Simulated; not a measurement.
**GaSb: convergence and level of theory in optics**

Aim: to see which settings the spectrum of GaSb depends on, and what each costs. The cell comes from an older database entry, whose edges can differ from later determinations, mostly by under a per cent.

Main program and level: unnamed code; DFT, PBE, plane-wave PAW, default files, scalar-relativistic, independent-particle optical response without local fields.

This is a report of a sequence of runs, with most program output left out.

The database entry behind the starting cell differs from later determinations by our own check (about 0.4 % long), so it need not match the best structure at ambient conditions.

### 1. Starting point

Symmetry: F-43m, No. 216, cubic system. The conventional cell has a = 6.118 Å, b = 6.118 Å, c = 6.118 Å, α = 90.00°, β = 90.00°, γ = 90.00°. Sb has 4 Ga at 2.65 Å nearest. Nearest to Ga lie 4 Sb at 2.65 Å. Farther neighbours are not listed.

### 2. Spectrum

The spectrum is a sum over vertical transitions between filled and empty bands at the fixed density, so many empty bands are needed.

File input.yaml:

```yaml
crystal:
  lattice:
    - [0.0, 3.059, 3.059]
    - [3.059, 0.0, 3.059]
    - [3.059, 3.059, 0.0]
  atoms:
    - { symbol: Sb, position: [0.75, 0.75, 0.75] }
    - { symbol: Ga, position: [0.0, 0.0, 0.0] }
kpoints:
  mp_grid: { grid: [8, 8, 8] }
scf:
  occupations: { method: fermi_dirac, width: 0.05 }
hamiltonian:
  xc: pbe
  pseudopotentials: { kind: paw }
output:
  optics:
    e_range: [0, 22]
    de: 0.05
    sigma: 0.1
    drude_damping: 0.1
    nscf_kmesh: { grid: [14, 14, 14] }
    bands: { spectra_wanted_up_to: 22 }
```

The run is started by

```
> dft run input.yaml --threads 4 --pin off --max-ram 8192MiB --backend cpu --events-out ev --progress --plain --runs-dir out
```

Wall time 55 s (4 threads of Intel Xeon Platinum 8488C (Sapphire Rapids), shared host); peak memory 1.6 GiB.

Numbers from this step:

```
main peak of the optical conductivity above 1 eV, first axis : 3.605 eV
centre of weight of the strongest loss peak in the window    : 14.17 eV
Drude plasma energy, first axis                              : 0.2032 eV
bands summed                                                 : 49
spectra valid up to                                          : 33.65 eV
program's estimate of the k-sum error in Im epsilon          : 0.04 %
electrons in the f-sum                                       : 17.12
```

The Im ε, any direction has structure finer than the step of the table below, so its rows give means over 0.5 eV, whole bins alone (the curve runs from 0.3 to 22 eV). Peaks (eV: height): 1.65: 22.4, 3.60: 36.4.

Table of Im ε, any direction by photon energy; means over each step:

photon energy (eV), Im ε, any direction and a bar:
```
      1.0        3.5 ####
      1.5       14.6 ###############
      2.0       17.0 ##################
      2.5       13.0 ##############
      3.0       17.8 ##################
      3.5       28.7 ##############################
      4.0       15.8 ################
      4.5       11.1 ############
      5.0       10.1 ##########
      5.5        5.9 ######
      6.0        4.0 ####
      6.5        2.9 ###
      7.0        2.2 ##
      7.5        2.3 ##
      8.0        1.9 ##
      8.5        1.4 #
      9.0        1.1 #
      9.5        1.0 #
     10.0        0.7 #
     10.5        0.6 #
     11.0        0.6 
     11.5        0.5 
     12.0        0.4 
     12.5        0.4 
     13.0        0.3 
     13.5        0.3 
     14.0        0.2 
     14.5        0.2 
     15.0        0.2 
     15.5        0.2 
     16.0        0.1 
     16.5        0.2 
     17.0        0.2 
     17.5        0.1 
     18.0        0.2 
     18.5        0.2 
     19.0        0.2 
     19.5        0.2 
     20.0        0.1 
     20.5        0.1 
     21.0        0.1 
     21.5        0.1
```

### 3. Sum at the mesh points, 13×13×13

How good is the plain sum over mesh points?

Changes to input.yaml since step 2:

```diff
@@ -21,3 +21,4 @@
     drude_damping: 0.1
-    nscf_kmesh: { grid: [14, 14, 14] }
+    nscf_kmesh: { grid: [13, 13, 13] }
+    kdotp_interpolation: "off"
     bands: { spectra_wanted_up_to: 22 }
```

Run time: 6.2 s. Hardware: 4 threads; peak memory 0.6 GiB; 22 s of CPU time.

Read-outs, printed or worked out from the files:

- centre of weight of the strongest loss peak in the window: 14.22 eV
- Drude plasma energy, first axis: 0.1559 eV
- spectra valid up to: 33.84 eV
- electrons in the f-sum: 17.19

The sum runs over mesh points 0.14 Å⁻¹ apart with no interpolation, so peaks are partly noise of the mesh, and the Drude plasma energy, a sum over the Fermi surface, isn't converged.

The Im ε has structure finer than the step of the table below, so its rows give means over 1 eV, whole bins alone (the curve runs from 0.3 to 22 eV). Peaks (eV: height): base run 1.6: 22.4, 3.6: 36.4; sum at the mesh points, 13×13×13 0.9: 12.6, 1.6: 32.1, 2.4: 17.5, 3.0: 23.9, 3.5: 39.1, 4.1: 23.6, 5.3: 9.73.

The runs together. The Im ε by photon energy; means over each step:

```
photon energy (eV)  base run  sum at the mesh points, 13×13×13
                 1      4.53                              6.70
                 2      17.0                              15.9
                 3      18.3                              18.1
                 4      19.0                              19.7
                 5      9.27                              8.74
                 6      4.11                              4.13
                 7      2.36                              2.51
                 8      1.90                              1.80
                 9      1.17                              1.19
                10     0.782                             0.820
                11     0.573                             0.539
                12     0.445                             0.444
                13     0.280                             0.294
                14     0.247                             0.247
                15     0.179                             0.181
                16     0.152                             0.152
                17     0.159                             0.153
                18     0.180                             0.180
                19     0.176                             0.183
                20     0.150                             0.146
                21     0.118                             0.115
```

The Drude plasma energy along the first axis goes from 0.203 to 0.156 eV and the centre of weight of the strongest loss peak stays at 14.2 eV, in 11 % of the base run's time.

### 4. Norm-conserving files

Against step 2, at the same geometry, the potentials and the cutoff change.

Another family of potentials for the same physics.

This step: DFT, PBE, plane waves, norm-conserving files, scalar-relativistic, independent-particle optical response without local fields.

input.yaml, the sections that differ from step 3:

```yaml
hamiltonian:
  xc: pbe
  pseudopotentials: { kind: nc }
output:
  optics:
    e_range: [0, 22]
    de: 0.05
    sigma: 0.1
    drude_damping: 0.1
    nscf_kmesh: { grid: [14, 14, 14] }
    bands: { spectra_wanted_up_to: 22 }
# crystal, kpoints, scf: as in step 3
```

The cutoff isn't typed and follows the default for these files.

It took 63 s on 4 threads; peak memory 2.3 GiB; 4.1 min of CPU time.

Read-outs, printed or worked out from the files:

| Property | Result |
| --- | --- |
| centre of weight of the strongest loss peak in the window | 13.87 eV |
| Drude plasma energy, first axis | 0.2031 eV |
| spectra valid up to | 33.68 eV |
| program's estimate of the k-sum error in Im epsilon | 0.07 % |
| electrons in the f-sum | 17.73 |

The Im ε has structure finer than the step of the table below, so its rows give means over 0.5 eV, whole bins alone (the curve runs from 0.3 to 22 eV). Peaks (eV: height): base run 1.65: 22.4, 3.60: 36.4; norm-conserving files 1.65: 22.4, 3.60: 36.4.

The runs together. Im ε against photon energy; means over each step:

```
photon energy (eV)  base run  norm-conserving files
               1.0      3.50                   3.50
               1.5      14.6                   14.7
               2.0      17.0                   17.0
               2.5      13.0                   13.0
               3.0      17.8                   17.8
               3.5      28.7                   28.7
               4.0      15.8                   15.8
               4.5      11.1                   11.1
               5.0      10.1                   10.1
               5.5      5.87                   5.87
               6.0      4.03                   4.03
               6.5      2.88                   2.88
               7.0      2.23                   2.22
               7.5      2.30                   2.29
               8.0      1.91                   1.91
               8.5      1.45                   1.44
               9.0      1.14                   1.14
               9.5      1.01                   1.00
              10.0     0.746                  0.745
              10.5     0.630                  0.628
              11.0     0.566                  0.564
              11.5     0.531                  0.528
              12.0     0.443                  0.441
              12.5     0.356                  0.354
              13.0     0.259                  0.257
              13.5     0.278                  0.275
              14.0     0.248                  0.246
              14.5     0.208                  0.205
              15.0     0.176                  0.173
              15.5     0.164                  0.161
              16.0     0.144                  0.148
              16.5     0.166                  0.191
              17.0     0.162                  0.196
              17.5     0.147                  0.173
              18.0     0.179                  0.230
              18.5     0.203                  0.287
              19.0     0.165                  0.231
              19.5     0.171                  0.238
              20.0     0.148                  0.215
              20.5     0.120                  0.173
              21.0     0.121                  0.181
              21.5     0.114                  0.168
```

The conductivity's main peak above 1 eV stays at 3.61 eV, the Drude plasma energy along the first axis stays at 0.203 eV and the centre of weight of the strongest loss peak goes from 14.2 to 13.9 eV, at about the same cost.

### 5. The ladder

Times are for 4 threads of Intel Xeon Platinum 8488C (Sapphire Rapids), shared host. Results by setting:

```
no.                                                 run  Drude plasma energy, first axis (eV)  centre of weight of the strongest loss peak in the window (eV)   time  memory (GiB)
  1                                            spectrum                                0.2032                                                           14.17   55 s           1.6
  2  sum at the mesh points, 13×13×13 (k not converged)                                0.1559                                                           14.22  6.2 s          0.60
  3                               norm-conserving files                                0.2031                                                           13.87   63 s           2.3
```

### 6. Outcome

```yaml
main_peak_of_the_optical_conductivity_above_1_ev_first_axis: 3.61 eV
drude_plasma_energy_first_axis: 0.203 eV
centre_of_weight_of_the_strongest_loss_peak_in_the_window_first_axis: 14.2 eV
```

In words: The Drude plasma energy along the first axis moves most in “sum at the mesh points, 13×13×13” (-23 %). It changes by under 1 % in “norm-conserving files”. Along x the bare Drude plasma energy is 0.2 eV; Re ε first rises through zero at 14.05 eV, higher, since interband strength adds to the carriers'. Across the runs of step 5 the Drude plasma energy, first axis runs from 0.156 eV (sum at the mesh points, 13×13×13 (k not converged)) to 0.203 eV (spectrum), while the wall time spans a factor of 10. In the base run ε includes the program's bounded estimate of what the bands above those summed add. The carriers' damping of 0.1 eV is typed, not computed; at 0.8 eV the carriers give 0 % of Im ε along the first axis; the rest comes from the sum over bands, which at low energy also holds close bands and the noise of the mesh. Spin-orbit coupling is left out although heavy atoms are present. The gap is so small that the smearing puts carriers across it; at a true gap they would be absent, and excitons are missing too. The Fermi-Dirac width of 0.05 eV acts as an electron temperature of 580 K in the carriers' term.

[Logs are printed without paths, hosts, clocks, repeated set-up lines and the standing remarks that a program may print on its own settings, such as how far it seeks lower states.]

[Hosts, paths, dates, database ids (printed as entryN), source tags and the programs' standing remarks are cut or masked in the printed files.]
